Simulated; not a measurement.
# ZrBrN (Pmmn): the host for defect calculations, part 3 of 3

Before any defect goes in: ZrBrN (Pmmn) at rest, and how it screens a charge.

Plane-wave PAW DFT, PBEsol; relaxation of the host's cell and atoms (the session's first sound run).

So far. Step 3 (Dielectric tensors of the host): The principal values of the electronic dielectric tensor are 3.89, 6.01 and 6.82. The principal values of the static dielectric tensor are 4.58, 16.29 and 25.61.

**5. Defect free supercell relaxed from displaced atoms**

This step: plane-wave PAW DFT, PBEsol; relaxation of the defect-free supercell from random displacements, a test of the host's stability.

Input file pristine.rattled/input.yaml:

```yaml
crystal:
  lattice:
    - [10.7592779029, 0.0, 0.0]
    - [3.5864259676, 8.2047736472, 0.0]
    - [0.0, 0.0, 9.0151173924]
  atoms:
    - { symbol: Zr, position: [0.0833333333, 0.75, 0.0970203053] }
    - { symbol: Zr, position: [0.25, 0.25, 0.0970203053] }
    - { symbol: Zr, position: [0.0, 0.5, 0.9029796947] }
    - { symbol: Zr, position: [0.1666666667, 0.0, 0.9029796947] }
    - { symbol: Br, position: [0.0, 0.0, 0.6725332531] }
    - { symbol: Br, position: [0.1666666667, 0.5, 0.6725332531] }
    - { symbol: Br, position: [0.0833333333, 0.25, 0.3274667469] }
    - { symbol: Br, position: [0.25, 0.75, 0.3274667469] }
    - { symbol: "N", position: [0.0, 0.0, 0.0313968663] }
    - { symbol: "N", position: [0.1666666667, 0.5, 0.0313968663] }
    - { symbol: "N", position: [0.0833333333, 0.25, 0.9686031337] }
    - { symbol: "N", position: [0.25, 0.75, 0.9686031337] }
    - { symbol: Zr, position: [0.4166666667, 0.75, 0.0970203053] }
    - { symbol: Zr, position: [0.5833333333, 0.25, 0.0970203053] }
    - { symbol: Zr, position: [0.3333333333, 0.5, 0.9029796947] }
    - { symbol: Zr, position: [0.5, 0.0, 0.9029796947] }
    - { symbol: Br, position: [0.3333333333, 0.0, 0.6725332531] }
    - { symbol: Br, position: [0.5, 0.5, 0.6725332531] }
    - { symbol: Br, position: [0.4166666667, 0.25, 0.3274667469] }
    - { symbol: Br, position: [0.5833333333, 0.75, 0.3274667469] }
    - { symbol: "N", position: [0.3333333333, 0.0, 0.0313968663] }
    - { symbol: "N", position: [0.5, 0.5, 0.0313968663] }
    - { symbol: "N", position: [0.4166666667, 0.25, 0.9686031337] }
    - { symbol: "N", position: [0.5833333333, 0.75, 0.9686031337] }
    - { symbol: Zr, position: [0.75, 0.75, 0.0970203053] }
    - { symbol: Zr, position: [0.9166666667, 0.25, 0.0970203053] }
    - { symbol: Zr, position: [0.6666666667, 0.5, 0.9029796947] }
    - { symbol: Zr, position: [0.8333333333, 0.0, 0.9029796947] }
    - { symbol: Br, position: [0.6666666667, 0.0, 0.6725332531] }
    - { symbol: Br, position: [0.8333333333, 0.5, 0.6725332531] }
    - { symbol: Br, position: [0.75, 0.25, 0.3274667469] }
    - { symbol: Br, position: [0.9166666667, 0.75, 0.3274667469] }
    - { symbol: "N", position: [0.6666666667, 0.0, 0.0313968663] }
    - { symbol: "N", position: [0.8333333333, 0.5, 0.0313968663] }
    - { symbol: "N", position: [0.75, 0.25, 0.9686031337] }
    - { symbol: "N", position: [0.9166666667, 0.75, 0.9686031337] }
basis:
  ecutwfc: 420
  xc_grid: 2
hamiltonian:
  xc: pbesol
kpoints:
  mp_grid: { grid: [1, 1, 1] }
scf:
  occupations: { method: fermi_dirac, width: 0.01 }
  max_iter: 100
  lower_state_search: "off"
output:
  forces: true
relax:
  f_tol: 0.015
  max_steps: 120
  random_displacement: { amplitude: 0.06, seed: 1148 }
checkpoint:
  write: "../pristine.rattled.run"
  compress: false
  write_wavefunctions: false
  write_every: 100000
```

Started as:

```
dft run input.yaml --threads 8 --pin off --max-ram 17899MiB --backend cpu --events-out ev --progress --plain --runs-dir out
```

Numbers of over 12 decimals in the logs are rounded to 6 here.

The log of the run:

```text
[...]
Crystal: 36 atoms, lattice volume = 795.831 Å³
Basis set: ecut = 420 eV, 15533 PW (Γ), exchange–correlation on 144×120×128 points (8 copies of the dense FFT grid, shifted against one another)
Bands: 180, of which v1, the nominal top of the filled ones, is band 144 counted from 1 (143 counted from 0)
Symmetry: 1 space group operations
k-points: 1
[...]
SCF iter   1: F=—  HF=-86982.060023 eV  |F-HF|=—  |Δ(HF+E_count)|=         —  Δρ=7.40e-3  dr2=4.54e-1  ethr=1.77e-3  ⟨swp⟩=8.0  Hψ=755  notcnv=0  defer=23
[...]
SCF iter   7: F=-86981.975391 eV  HF=-86981.975390 eV  |F-HF|=7.47e-7  |Δ(HF+E_count)|=   6.48e-6  Δρ=1.68e-5  dr2=3.23e-6  ethr=1.95e-9  ⟨swp⟩=5.0  Hψ=606  notcnv=0
SCF 1 converged in 7 iterations: F = -86981.975391 eV  dr2 = 3.23e-6
[...]
relax step   1: F+E_penalty+E_count = -86981.97539107 eV  Δ(F+E_penalty+E_count) = +0.000e0 eV  max|allowed force component| = 1.484e0 eV/Å  Δτ_max = 0.0000 Å  (7 SCF iters, dr2 threshold 5.63e-6 eV, accepted)
[...]
relax step   2: F+E_penalty+E_count = -86982.10674557 eV  Δ(F+E_penalty+E_count) = -1.314e-1 eV  max|allowed force component| = 1.445e0 eV/Å  Δτ_max = 0.1577 Å  (7 SCF iters, dr2 threshold 1.00e-4 eV, accepted)
relax step   3: F+E_penalty+E_count = -86982.83000724 eV  Δ(F+E_penalty+E_count) = -7.233e-1 eV  max|allowed force component| = 8.688e-2 eV/Å  Δτ_max = 0.2000 Å  (6 SCF iters, dr2 threshold 1.00e-4 eV, accepted)
relax step   4: F+E_penalty+E_count = -86982.84640842 eV  Δ(F+E_penalty+E_count) = -1.640e-2 eV  max|allowed force component| = 7.288e-2 eV/Å  Δτ_max = 0.2000 Å  (8 SCF iters, dr2 threshold 4.72e-7 eV, accepted)
relax step   5: F+E_penalty+E_count = -86982.85877369 eV  Δ(F+E_penalty+E_count) = -1.237e-2 eV  max|allowed force component| = 1.129e-2 eV/Å  Δτ_max = 0.0933 Å  (7 SCF iters, dr2 threshold 3.32e-7 eV, accepted)
relax step   6: F+E_penalty+E_count = -86982.85877378 eV  Δ(F+E_penalty+E_count) = -9.057e-8 eV  max|allowed force component| = 1.128e-2 eV/Å  Δτ_max = 0.0000 Å  (3 SCF iters, accepted)
relax step   7: F+E_penalty+E_count = -86982.85922754 eV  Δ(F+E_penalty+E_count) = -4.538e-4 eV  max|allowed force component| = 1.065e-2 eV/Å  Δτ_max = 0.0223 Å  (7 SCF iters, accepted)
relax step   8: F+E_penalty+E_count = -86982.85940833 eV  Δ(F+E_penalty+E_count) = -1.808e-4 eV  max|allowed force component| = 9.423e-3 eV/Å  Δτ_max = 0.0138 Å  (6 SCF iters, accepted)
SCF iter   1: F=—  HF=-86982.858684 eV  |F-HF|=—  |Δ(HF+E_count)|=         —  Δρ=2.10e-4  dr2=3.68e-4  ethr=1.31e-6  ⟨swp⟩=3.0  Hψ=395  notcnv=0  defer=29
[...]
SCF iter   6: F=-86982.859555 eV  HF=-86982.859555 eV  |F-HF|=2.51e-8  |Δ(HF+E_count)|=   2.03e-7  Δρ=1.79e-6  dr2=4.30e-8  ethr=3.47e-11  ⟨swp⟩=5.0  Hψ=606  notcnv=0
SCF 9 converged in 6 iterations: F = -86982.859555 eV  dr2 = 4.30e-8
relax step   9: F+E_penalty+E_count = -86982.85955535 eV  Δ(F+E_penalty+E_count) = -1.470e-4 eV  max|allowed force component| = 7.528e-3 eV/Å  Δτ_max = 0.0161 Å  (6 SCF iters, accepted)
SCF converged after 6 iterations
Free energy (F): -86982.859555 eV
[...]
Internal energy: -86982.859555 eV  (E = F + TS)
E sigma→0 (E₀):  -86982.859555 eV
Fermi energy:    6.847381 eV
[...]
--- Forces (eV/Å), atoms counted from 1 ---
  atom   1  Zr    -0.00617631     0.00060115     0.00075518
  atom   2  Zr    -0.00114617    -0.00095898     0.00168429
  atom   3  Zr    -0.00535194     0.00017969    -0.00354379
  atom   4  Zr    -0.00752760    -0.00307298     0.00036821
  atom   5  Br    -0.00022071     0.00042195     0.00037961
  atom   6  Br     0.00169505     0.00030230     0.00052268
  atom   7  Br    -0.00154124    -0.00090860    -0.00093663
  atom   8  Br     0.00128563    -0.00117331    -0.00097750
  atom   9  N      0.00236780    -0.00091236    -0.00079861
  atom  10  N      0.00335589     0.00198846    -0.00031690
  atom  11  N      0.00116575     0.00252832     0.00126853
  atom  12  N      0.00434713     0.00072438    -0.00283379
  atom  13  Zr    -0.00406932    -0.00143885     0.00296727
  atom  14  Zr     0.00155787     0.00354626    -0.00094567
  atom  15  Zr    -0.00296079     0.00016216    -0.00094050
  atom  16  Zr     0.00166701     0.00137920    -0.00033329
  atom  17  Br     0.00104847     0.00189183     0.00044661
  atom  18  Br     0.00069447    -0.00070777    -0.00045131
  atom  19  Br    -0.00004900    -0.00009098    -0.00104711
  atom  20  Br     0.00078349    -0.00127248    -0.00079897
  atom  21  N      0.00357060     0.00084043     0.00090995
  atom  22  N      0.00096457    -0.00054591     0.00027558
  atom  23  N      0.00107373    -0.00108481    -0.00436887
  atom  24  N     -0.00037040    -0.00631008    -0.00126461
  atom  25  Zr    -0.00241352     0.00351928     0.00065320
  atom  26  Zr     0.00032339     0.00087049     0.00249673
  atom  27  Zr    -0.00009417     0.00335661    -0.00210804
  atom  28  Zr     0.00061097     0.00199196     0.00088289
  atom  29  Br     0.00048176    -0.00068206     0.00064452
  atom  30  Br     0.00022899     0.00097414     0.00148882
  atom  31  Br    -0.00014918     0.00209826     0.00019606
  atom  32  Br     0.00141839    -0.00231932    -0.00011504
  atom  33  N     -0.00028451    -0.00104897    -0.00158431
  atom  34  N      0.00227819    -0.00180754     0.00219496
  atom  35  N      0.00017552    -0.00309863     0.00290173
  atom  36  N      0.00125801     0.00005867     0.00232985
  max |Σ_I F_I| component: 2.15e-6 eV/Å
--- Relaxed structure (9 steps of the walk, 9 accepted, 0 SCFs on fresh bases) ---
  F+E_penalty+E_count = -86982.85955535 eV   max|allowed force component| = 7.528e-3 eV/Å
  atoms:
    - { symbol: Zr, position: [0.083202, 0.750649, 0.097733] }
    - { symbol: Zr, position: [0.249836, 0.250622, 0.097805] }
    - { symbol: Zr, position: [-7.368319771222653e-5, 0.500559, 0.901189] }
    - { symbol: Zr, position: [0.166600, 0.000585, 0.901188] }
    - { symbol: Br, position: [8.445789416154554e-5, -9.74218425045697e-5, 0.670065] }
    - { symbol: Br, position: [0.166847, 0.499547, 0.670167] }
    - { symbol: Br, position: [0.082658, 0.252102, 0.328814] }
    - { symbol: Br, position: [0.249430, 0.751597, 0.328875] }
    - { symbol: N, position: [-0.000214, 0.000601, 0.027958] }
    - { symbol: N, position: [0.166447, 0.500582, 0.028102] }
    - { symbol: N, position: [0.083188, 0.250505, 0.970853] }
    - { symbol: N, position: [0.249820, 0.750545, 0.971021] }
    - { symbol: Zr, position: [0.416571, 0.750601, 0.097807] }
    - { symbol: Zr, position: [0.583245, 0.250470, 0.097794] }
    - { symbol: Zr, position: [0.333240, 0.500578, 0.901317] }
    - { symbol: Zr, position: [0.499851, 0.000567, 0.901241] }
    - { symbol: Br, position: [0.333454, -0.000308, 0.670134] }
    - { symbol: Br, position: [0.499468, 0.501455, 0.670201] }
    - { symbol: Br, position: [0.416532, 0.250560, 0.328908] }
    - { symbol: Br, position: [0.583444, 0.749755, 0.328850] }
    - { symbol: N, position: [0.333122, 0.000593, 0.028095] }
    - { symbol: N, position: [0.499847, 0.500573, 0.028150] }
    - { symbol: N, position: [0.416483, 0.250585, 0.971067] }
    - { symbol: N, position: [0.583122, 0.750681, 0.970952] }
    - { symbol: Zr, position: [0.749931, 0.750528, 0.097698] }
    - { symbol: Zr, position: [0.916530, 0.250540, 0.097650] }
    - { symbol: Zr, position: [0.666522, 0.500543, 0.901218] }
    - { symbol: Zr, position: [0.833201, 0.000547, 0.901107] }
    - { symbol: Br, position: [0.665999, 0.001855, 0.670088] }
    - { symbol: Br, position: [0.833137, 0.500548, 0.670089] }
    - { symbol: Br, position: [0.750375, 0.249138, 0.328784] }
    - { symbol: Br, position: [0.916213, 0.751270, 0.328781] }
    - { symbol: N, position: [0.666529, 0.000569, 0.028011] }
    - { symbol: N, position: [0.833149, 0.500593, 0.027972] }
    - { symbol: N, position: [0.749795, 0.250630, 0.970806] }
    - { symbol: N, position: [0.916501, 0.750571, 0.970768] }
```

The job ended after 15 s (8 threads of Arm Neoverse V1, shared host; peak memory 0.84 GiB; 1.8 min of CPU time).

The steps of the relaxation:

```csv
step,energy less that of the first step (eV),largest force component (eV/Å)
1,0.0000,1.4842
2,-0.1314,1.4454
3,-0.8546,0.0869
4,-0.8710,0.0729
5,-0.8834,0.0113
6,-0.8834,0.0113
7,-0.8838,0.0106
8,-0.8840,0.0094
9,-0.8842,0.0075
```

The atoms that moved most (Å, from the sites as typed, ahead of the random displacement, the mean shift of all atoms taken out):

```csv
atom,dx,dy,dz,length
N23,0.000,0.000,0.027,0.027
N12,0.000,0.000,0.026,0.026
N9,0.000,0.000,-0.026,0.026
N34,0.000,0.000,-0.026,0.026
N24,0.000,0.001,0.026,0.026
N33,0.000,0.000,-0.026,0.026
N21,0.000,0.000,-0.025,0.025
N10,-0.001,0.000,-0.025,0.025
```

The relaxed structure:

```xyz
36
Lattice="10.7593 0.0000 0.0000 3.5864 8.2048 0.0000 0.0000 0.0000 9.0151" Properties=species:S:1:pos:R:3 pbc="T T T"
Zr    3.5873    6.1589    0.8811
Zr    3.5869    2.0563    0.8817
Zr    1.7944    4.1070    8.1243
Zr    1.7946    0.0048    8.1243
Br    0.0006   -0.0008    6.0407
Br    3.5867    4.0987    6.0416
Br    1.7935    2.0684    2.9643
Br    5.3792    6.1667    2.9648
N    -0.0001    0.0049    0.2520
N     3.5861    4.1072    0.2533
N     1.7935    2.0553    8.7524
N     5.3797    6.1581    8.7539
Zr    7.1740    6.1585    0.8817
Zr    7.1736    2.0550    0.8816
Zr    5.3807    4.1071    8.1255
Zr    5.3801    0.0047    8.1248
Br    3.5866   -0.0025    6.0413
Br    7.1723    4.1143    6.0419
Br    5.3802    2.0558    2.9651
Br    8.9664    6.1516    2.9646
N     3.5863    0.0049    0.2533
N     7.1733    4.1071    0.2538
N     5.3798    2.0560    8.7543
N     8.9662    6.1592    8.7532
Zr   10.7604    6.1579    0.8808
Zr   10.7597    2.0556    0.8803
Zr    8.9665    4.1068    8.1246
Zr    8.9666    0.0045    8.1236
Br    7.1723    0.0152    6.0409
Br   10.7591    4.1069    6.0409
Br    8.9670    2.0441    2.9640
Br   12.5522    6.1640    2.9640
N     7.1734    0.0047    0.2525
N    10.7594    4.1073    0.2522
N     8.9661    2.0564    8.7519
N    12.5528    6.1583    8.7516
```

The relaxation ends 25 meV an atom lower than the displaced start, with a largest force component of 0.0075 eV/Å.

**6. Host on a dense mesh**

This step: plane-wave PAW DFT, PBEsol; single point of the defect-free host, a test of the k-point sampling.

System of this step: ZrBrN (Pmmn). Symmetry: Pmmn, No. 59, orthorhombic system. The conventional cell has a = 3.586 Å, b = 4.102 Å, c = 9.015 Å, α = 90.00°, β = 90.00°, γ = 90.00°. Nearest to Zr lie 4 N at 2.13 Å and 2 Br at 2.74 Å. Br has 2 Zr at 2.74 Å nearest. Nearest to N lie 4 Zr at 2.13 Å. Farther neighbours and most contacts between anions are not listed.

Input file dense/input.yaml:

```yaml
crystal:
  lattice:
    - [3.5864259676, 0.0, 0.0]
    - [0.0, 4.1023868236, 0.0]
    - [0.0, 0.0, 9.0151173924]
  atoms:
    - { symbol: Zr, position: [0.0, 0.5, 0.0970203053] }
    - { symbol: Zr, position: [0.5, 0.0, 0.9029796947] }
    - { symbol: Br, position: [0.0, 0.0, 0.6725332531] }
    - { symbol: Br, position: [0.5, 0.5, 0.3274667469] }
    - { symbol: "N", position: [0.0, 0.0, 0.0313968663] }
    - { symbol: "N", position: [0.5, 0.5, 0.9686031337] }
basis:
  ecutwfc: 420
  xc_grid: 2
hamiltonian:
  xc: pbesol
kpoints:
  mp_grid: { grid: [8, 7, 3] }
scf:
  occupations: { method: fermi_dirac, width: 0.01 }
  max_iter: 100
  lower_state_search: "off"
checkpoint:
  write: "../dense.run"
  compress: false
  write_wavefunctions: false
  write_every: 100000
```

The log of the run:

```text
[...]
Crystal: 6 atoms, lattice volume = 132.639 Å³
Basis set: ecut = 420 eV, 2585 PW (Γ), exchange–correlation on 48×60×128 points (8 copies of the dense FFT grid, shifted against one another)
Bands: 30, of which v1, the nominal top of the filled ones, is band 24 counted from 1 (23 counted from 0)
Symmetry: 8 space group operations
[...]
k-points: 40 of 168
[...]
SCF iter   1: F=—  HF=-14497.404388 eV  |F-HF|=—  |Δ(HF+E_count)|=         —  Δρ=8.77e-3  dr2=1.13e-1  ethr=1.77e-3  ⟨swp⟩=6.9  Hψ=5773  notcnv=0
[...]
SCF iter   7: F=-14497.383081 eV  HF=-14497.383081 eV  |F-HF|=9.41e-8  |Δ(HF+E_count)|=   3.93e-7  Δρ=5.84e-6  dr2=9.54e-8  ethr=2.08e-10  ⟨swp⟩=2.0  Hψ=3598  notcnv=0
SCF 1 converged in 7 iterations: F = -14497.383081 eV  dr2 = 9.54e-8
[...]
SCF converged after 7 iterations
Free energy (F): -14497.383081 eV
[...]
Internal energy: -14497.383081 eV  (E = F + TS)
E sigma→0 (E₀):  -14497.383081 eV
Fermi energy:    6.805562 eV
[...]
```

Elapsed: 1.4 s, on 8 threads; peak memory 0.59 GiB.

**7. Defect free supercell at the zone centre**

The supercell is run at the zone centre, to see how far that sampling misses the dense mesh.

System of this step: ZrBrN (Pmmn). It takes space group Pmmn (No. 59, orthorhombic). The conventional cell has a = 3.586 Å, b = 4.102 Å, c = 9.015 Å, α = 90.00°, β = 90.00°, γ = 90.00°. Nearest to Zr lie 4 N at 2.13 Å and 2 Br at 2.74 Å. Nearest to Br lie 2 Zr at 2.74 Å. Nearest to N lie 4 Zr at 2.13 Å. Farther neighbours and most contacts between anions are not listed.

pristine.sampling_gamma/input.yaml, as its differences from pristine.rattled/input.yaml of step 5:

```diff
@@ -53,10 +53,4 @@
   lower_state_search: "off"
-output:
-  forces: true
-relax:
-  f_tol: 0.015
-  max_steps: 120
-  random_displacement: { amplitude: 0.06, seed: 1148 }
 checkpoint:
-  write: "../pristine.rattled.run"
+  write: "../pristine.sampling_gamma.run"
   compress: false
```

The log of the run:

```text
[...]
Crystal: 36 atoms, lattice volume = 795.831 Å³
Basis set: ecut = 420 eV, 15533 PW (Γ), exchange–correlation on 144×120×128 points (8 copies of the dense FFT grid, shifted against one another)
Bands: 180, of which v1, the nominal top of the filled ones, is band 144 counted from 1 (143 counted from 0)
Symmetry: 24 space group operations
[...]
k-points: 1
[...]
SCF iter   1: F=—  HF=-86982.903674 eV  |F-HF|=—  |Δ(HF+E_count)|=         —  Δρ=7.44e-3  dr2=4.62e-1  ethr=1.77e-3  ⟨swp⟩=7.0  Hψ=759  notcnv=0  defer=11
[...]
SCF iter   8: F=-86982.817237 eV  HF=-86982.817237 eV  |F-HF|=1.33e-8  |Δ(HF+E_count)|=   1.62e-7  Δρ=1.06e-6  dr2=1.26e-8  ethr=3.47e-11  ⟨swp⟩=3.0  Hψ=315  notcnv=0
SCF 1 converged in 8 iterations: F = -86982.817237 eV  dr2 = 1.26e-8
[...]
SCF converged after 8 iterations
Free energy (F): -86982.817237 eV
[...]
Internal energy: -86982.817237 eV  (E = F + TS)
E sigma→0 (E₀):  -86982.817237 eV
Fermi energy:    6.813875 eV
[...]
```

Run time: 1.8 s. Hardware: 8 threads; peak memory 0.82 GiB; 11 s of CPU time.

**8. Defect free supercell at the quarter point**

The supercell is run at one point off the zone centre, to see how far that sampling misses the dense mesh.

pristine.sampling_quarter/input.yaml, as its differences from pristine.sampling_gamma/input.yaml of step 7:

```diff
@@ -48,3 +48,3 @@
 kpoints:
-  mp_grid: { grid: [1, 1, 1] }
+  mp_grid: { grid: [1, 1, 1], shift: [0.25, 0.25, 0.25] }
 scf:
@@ -54,3 +54,3 @@
 checkpoint:
-  write: "../pristine.sampling_gamma.run"
+  write: "../pristine.sampling_quarter.run"
   compress: false
```

The log of the run:

```text
[...]
Crystal: 36 atoms, lattice volume = 795.831 Å³
Basis set: ecut = 420 eV, 15533 PW (Γ), exchange–correlation on 144×120×128 points (8 copies of the dense FFT grid, shifted against one another)
Bands: 180, of which v1, the nominal top of the filled ones, is band 144 counted from 1 (143 counted from 0)
Symmetry: 12 space group operations
k-points: 1
[...]
SCF iter   1: F=—  HF=-86984.349289 eV  |F-HF|=—  |Δ(HF+E_count)|=         —  Δρ=8.68e-3  dr2=6.60e-1  ethr=1.77e-3  ⟨swp⟩=8.0  Hψ=762  notcnv=0  defer=1
[...]
SCF iter   8: F=-86984.218088 eV  HF=-86984.218088 eV  |F-HF|=4.59e-8  |Δ(HF+E_count)|=   2.11e-7  Δρ=1.69e-6  dr2=4.05e-8  ethr=3.47e-11  ⟨swp⟩=3.0  Hψ=381  notcnv=0
SCF 1 converged in 8 iterations: F = -86984.218088 eV  dr2 = 4.05e-8
[...]
SCF converged after 8 iterations
Free energy (F): -86984.218088 eV
[...]
Internal energy: -86984.218088 eV  (E = F + TS)
E sigma→0 (E₀):  -86984.218088 eV
Fermi energy:    6.878898 eV
[...]
```

Elapsed: 2 s, on 8 threads; peak memory 1.2 GiB; 12 s of CPU time.

**9. Outcome**

```yaml
primitive_cell_vectors_lengths: 3.586, 4.102, 9.015 Å
electronic_dielectric_constant: principal values (3.89, 6.01, 6.82)
static_dielectric_constant: principal values (4.58, 16.29, 25.61)
gap_on_the_k_mesh_of_the_response_run_pbesol: 1.74 eV
supercell_relaxed_in_its_symmetry_less_the_displaced_and_relaxed_one: 0.000 eV
energy_an_atom_at_the_zone_centre_alone_less_that_on_the_dense_mesh: 0.041 eV
energy_an_atom_at_one_point_at_less_that_on_the_dense_mesh: 0.002 eV
```

In words: Step 4: From the first step to the last the energy fell by 0.042 eV, and the largest move was 0.024 Å (N11 and 11 other atoms alike). Step 5: The energy fell by 0.884 eV from the randomly displaced start; against the sites as typed, N23 ends farthest off, by 0.03 Å, once the mean shift is taken out. The displaced cell ends within 0.01 eV of the symmetric one relaxed in its symmetry, so no lower structure shows in this supercell. The k-mesh can miss the band edges, so this gap is an upper bound at this level. All at zero temperature.

[Logs are printed without paths, hosts, clocks, repeated set-up lines and the standing remarks that a program may print on its own settings, such as how far it seeks lower states.]

[Hosts, paths, dates, database ids (printed as entryN), source tags and the programs' standing remarks are cut or masked in the printed files.]

[Runs of the host that timed out are not shown.]

[For some hosts the program warned that the k-mesh of the response run may be too coarse for force constants and the static dielectric constant; such warnings are not always shown.]

[The program warned that the k-mesh of a response run behind this text may be too coarse: force constants, and the static dielectric constant and all else formed from them, are not shown converged.]
